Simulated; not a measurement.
# CaPb3: spectral function in the small cell's zone, part 2 of 2

Aim: the bands of CaPb3 unfolded onto the small cell's zone, to see what the superstructure does to them. Spin–orbit coupling is left out of the bands unless a step names it.

DFT, LDA, plane-wave PAW, default files, scalar-relativistic.

So far: The structure; Effective bands.

The database entry behind the starting cell is an old determination (1935), so it need not match the best structure at ambient conditions.

### Step 2. Effective bands (continued)

Simulated valence spectra by photon energy, shown to 13 eV, since a deeper line would dwarf them at some energies; the 100 % can be that line's tail at the edge; this run's widths, added to any smearing of the DOS itself: Gaussian 0.15 eV, Lorentzian 0.1 eV plus 0.03 an eV of depth. The intensity by binding energy, zero at the Fermi level; values in % of the maximum within 13 eV:

```tsv
binding energy (eV)	21.2 eV	60 eV	1253.6 eV	1486.7 eV	9251.7 eV
-1.0	1.15	5.44	3.41	3.41	1.59
-0.5	2.13	6.46	4.18	4.19	2.25
0.0	13.6	17.1	10.9	11.1	8.68
0.5	79.1	69.7	52.8	53.8	49.7
1.0	82.1	63.3	58.0	59.2	54.8
1.5	78.3	54.6	56.5	57.7	53.2
2.0	93.5	59.8	64.4	66.0	60.5
2.5	75.6	47.5	54.4	55.6	50.4
3.0	66.7	42.8	49.7	50.7	45.0
3.5	43.9	31.4	34.1	34.8	29.5
4.0	8.89	13.6	11.3	11.4	7.67
4.5	2.49	11.1	7.74	7.74	4.03
5.0	1.57	11.4	7.91	7.89	3.94
5.5	1.37	12.3	8.89	8.88	4.66
6.0	1.63	13.5	11.1	11.1	6.70
6.5	3.79	15.9	21.4	21.3	17.6
7.0	13.1	22.3	58.4	58.3	58.1
7.5	18.3	27.0	71.6	71.6	71.6
8.0	23.3	32.7	86.5	86.5	86.6
8.5	27.7	37.6	97.1	97.1	96.5
9.0	15.3	32.5	56.1	56.1	50.7
9.5	14.1	34.8	52.7	52.7	45.6
10.0	15.1	39.4	57.8	57.8	49.3
10.5	9.68	42.2	48.1	48.0	36.1
11.0	4.30	46.3	37.5	37.4	21.8
11.5	-	53.3	32.2	32.2	12.8
12.0	-	64.5	36.1	36.1	12.3
12.5	-	80.2	43.7	43.7	14.0
```

Maxima picked by a test of local sharpness, so broad peaks and shoulders can be missing; peaks within 0.45 eV of a curve's cut are left out. Valence peaks, by row:

```tsv
photon energy (eV)	binding energy (eV)	height (% of the maximum within 13 eV)	main shell	its share (%)
21.2	9.9	15.33	Pb 6p	56.59
21.2	8.45	28.19	Pb 6s	49.76
21.2	2.6	76.34	Pb 6p	94.04
21.2	1.85	100	Pb 6p	92.23
21.2	1.15	94.27	Pb 6p	87.05
21.2	0.6	83.4	Pb 6p	82.04
60	22.4	130.1	Ca 3p	62.88
60	16.75	14049	Pb 5d	99.99
60	8.45	37.79	Pb 5d	71.11
60	1.8	64.49	Pb 6p	53.86
60	1.15	70.12	Pb 6p	44.2
60	0.55	72.15	Ca 3d*	50.19
1254	22.4	533	Ca 3p	95.13
1254	16.75	7319	Pb 5d	99.94
1254	10	57.98	Pb 6s	59.06
1254	8.4	100	Pb 6s	77.36
1254	2.65	55.45	Pb 6p	75.67
1254	1.8	68.96	Pb 6p	77.99
1254	1.15	66.61	Pb 6p	72.04
1254	0.6	56.49	Pb 6p	70.83
1487	22.4	424.4	Ca 3p	93.85
1487	16.75	7354	Pb 5d	99.95
1487	10	57.96	Pb 6s	58.94
1487	8.4	100	Pb 6s	77.18
1487	2.65	56.69	Pb 6p	76.56
1487	1.8	70.63	Pb 6p	78.76
1487	1.15	67.99	Pb 6p	73.01
1487	0.6	57.58	Pb 6p	71.88
9252	22.4	28.04	Ca 3p	69.24
9252	16.75	2207	Pb 5d	99.9
9252	9.95	49.61	Pb 6s	78.83
9252	8.4	100	Pb 6s	87.86
9252	2.65	51.24	Pb 6p	82.05
9252	1.8	65.15	Pb 6p	82.71
9252	1.15	63.14	Pb 6p	76.15
9252	0.6	53.36	Pb 6p	75.13
```

The spectra weight each projected shell by its atomic cross section (Dirac–Hartree–Slater) and angular factor, for linear light with the analyser at 10° from the polarisation. Broadening, on top of any smearing of the DOS itself: a Gaussian of 0.15 eV and a Lorentzian of 0.1 eV plus 0.03 times the binding energy (full widths), Fermi edge at 20 K. Curves are cut 10 eV under the photon energy, above any shell that the free atom's threshold puts out of reach, or at the lower edge of the window: 11.2 eV at 21.2 eV, 23.9 eV at 60 eV, 23.9 eV at 1253.6 eV, 23.9 eV at 1486.7 eV and 23.9 eV at 9251.7 eV. A star in tables and legends marks shells that hold the states left over by the projection (0.8 % of the filled ones), a stand-in for orbitals that the files don't project on. Dipole terms alone, which is rough above 3 keV; no background, satellites or final-state effects.

Share of each shell in the spectrum's area (%), by photon energy:

```tsv
shell	21.2 eV	60 eV	1253.6 eV	1486.7 eV	9251.7 eV
Pb 6s	12.2	0.1	2.6	2.7	9.4
Pb 6p	80.6	0.7	1.9	2.0	6.0
Pb 5d	0.0	98.1	88.4	89.7	83.7
Ca 3p	0.0	0.7	7.0	5.5	0.8
Ca 3d*	6.8	0.4	0.0	0.0	0.0
```

States with weight above 0.08 nearest the zero at Γ of the zone, within the window kept, -9.0 to 3.3 eV (levels that the program groups as degenerate share a row):

```tsv
E (eV)	weight, total
1.83	0.13
2.43	0.30
2.61	0.62
```

States with weight above 0.08 nearest the zero at X of the zone, within the window kept, -9.0 to 3.3 eV (levels that the program groups as degenerate share a row):

```tsv
E (eV)	weight, total
-6.76	0.66
-2.59	0.99
1.83	0.29
2.14	1.00
2.43	0.57
2.61	0.80
```

States with weight above 0.08 nearest the zero at U of the zone, within the window kept, -9.0 to 3.3 eV (levels that the program groups as degenerate share a row):

```tsv
E (eV)	weight, total
-7.34	0.56
-2.66	0.19
-1.92	0.85
-1.24	0.79
-0.24	0.08
1.42	0.15
1.48	0.10
2.76	0.42
3.19	0.21
```

States with weight above 0.08 nearest the zero at K of the zone, within the window kept, -9.0 to 3.3 eV (levels that the program groups as degenerate share a row):

```tsv
E (eV)	weight, total
-7.34	0.56
-2.66	0.19
-1.92	0.85
-1.24	0.79
-0.24	0.08
1.42	0.15
1.48	0.10
2.76	0.42
3.19	0.21
```

The DOS rests on a finite mesh, so a small value at the Fermi level is uncertain. At the Fermi level the DOS is 0.60 states/eV a cell.

### Step 3. Results

| Item | Value |
| --- | --- |
| least gap of the main run, on its meshes and path | under 0.05 eV or none |
| weight of the stored levels near the edges (6 eV each way at most) held by levels of under half a state | 63 %, in 6.9 levels a point |
| strongest listed peak within 13 eV of the zero, at 1486.7 eV | 8.4 eV binding, mostly Pb 6s |
| strongest listed peak within 13 eV of the zero, at 21.2 eV | 1.9 eV binding, mostly Pb 6p |

What this shows: In CaPb3, 15 % of the unfolded weight of the stored levels near the edges (6 eV each way at most) lies in levels of weight 0.8 or more, which follow one band of the small cell, and 63 % in levels under 0.5; close or degenerate levels can share a band's weight without a visible splitting, and the cell has no clear gap on its mesh. At 21.2 eV the valence spectrum has its highest listed peaks within 10.8 eV at 0.6 eV (Pb 6p), 1.1 eV (Pb 6p), 1.9 eV (Pb 6p), 2.6 eV (Pb 6p) and 8.4 eV (mixed, Pb 6s leading). At 1486.7 eV the valence spectrum has its highest listed peaks within 13 eV at 0.6 eV (Pb 6p), 1.1 eV (Pb 6p), 1.8 eV (Pb 6p), 8.4 eV (Pb 6s) and 10.0 eV (Pb 6s), and the deeper Pb 5d line at 16.8 eV is higher still (without the spin–orbit splitting that a measurement shows). The shell named is the one with most of the intensity, cross sections included, not always the one with most states there. Semilocal functionals put filled localised shells such as Pb 5d too near the top of the filled states. Spin–orbit coupling is left out, which matters for the heavy atoms here. The small cell is a construct: the lattice that results if the sites told apart by the superstructure are taken as alike. No such crystal need exist. Point labels of the unfolded spectra are those of the small cell's ideal zone; band tables of other cells use their own zones, and a strained cell shifts the points a little. In an ordered cell, fractional weights come from the new period, which folds the small cell's bands onto each other and mixes them.

The run (SCF, states at listed k-points, bands and DOS, LDA, CaPb3, 4 atoms, k-mesh 8×8×8, cutoff 420 eV, dense mesh 10×10×10) took 20 s on 2 threads of Arm Neoverse V1, shared host.

[Logs are printed without paths, hosts, clocks, repeated set-up lines and the standing remarks that a program may print on its own settings, such as how far it seeks lower states.]

[Hosts, paths, dates, database ids (printed as entryN), source tags and the programs' standing remarks are cut or masked in the printed files.]

[Maps of the electrostatic potential energy from the program leave out the sawtooth potential of an applied field or a dipole correction, so their vacuum need not be flat; work functions include it.]
